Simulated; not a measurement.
An input for the program (SrHfO3 (Pm-3m)):

```yaml
crystal:
  lattice:
    - [4.1138, 0.0, 0.0]
    - [0.0, 4.1138, 0.0]
    - [0.0, 0.0, 4.1138]
  atoms:
    - { symbol: Sr, position: [0.5, 0.5, 0.5] }
    - { symbol: Hf, position: [0.0, 0.0, 0.0] }
    - { symbol: O, position: [0.5, 0.0, 0.0] }
    - { symbol: O, position: [0.0, 0.5, 0.0] }
    - { symbol: O, position: [0.0, 0.0, 0.5] }
kpoints:
  mp_grid: { grid: [2, 2, 2] }
hamiltonian:
  xc: lda
  pseudopotentials: { kind: all_electron }
scf:
  occupations: { method: fixed }
gw:
  n_empty_bands: 290
  ecut_chi: 150.0
  qp_bands: [v6, c3]
  qp_kpoints: [[0, 0, 0]]
  screening: { model: contour_deformation }
```

```sh
dft run input.yaml --threads 4 --pin off --max-ram 138240MiB --backend cuda --events-out ev --progress --plain --runs-dir out --devices 1 --max-vram 26GiB
```

Question: Estimate wall time and host memory on 1 × NVIDIA H100 80GB HBM3 (shared by 3 runs) with 4 threads of AMD EPYC 7R13 (Zen 3), shared host.

It took 18 s; on shared hardware allow 9 s to 36 s. Peak host memory was 3.6 GiB. The sizes that set the cost: 34505 plane waves a state, 4 irreducible k points, 357 bands summed, 257 plane waves in the screening and 11 SCF cycles.

The screening grows as filled bands × empty bands × pairs of k points, times the square of the screening basis for the matrix.

[Paths, hosts, dates, memory and timing lines, banners, echoed tables and standing remarks are left out of the program output.]

[Logs are printed without paths, hosts, clocks, repeated set-up lines and the standing remarks that a program may print on its own settings, such as how far it seeks lower states.]

[Runs of the session that timed out or met a known fault of the program may be left out.]

[Cells called generated may have been cut or substituted from an entry of the Crystallography Open Database or the Materials Project.]

[Hosts, paths, dates, database ids (printed as entryN), source tags and the programs' standing remarks are cut or masked in the printed files.]
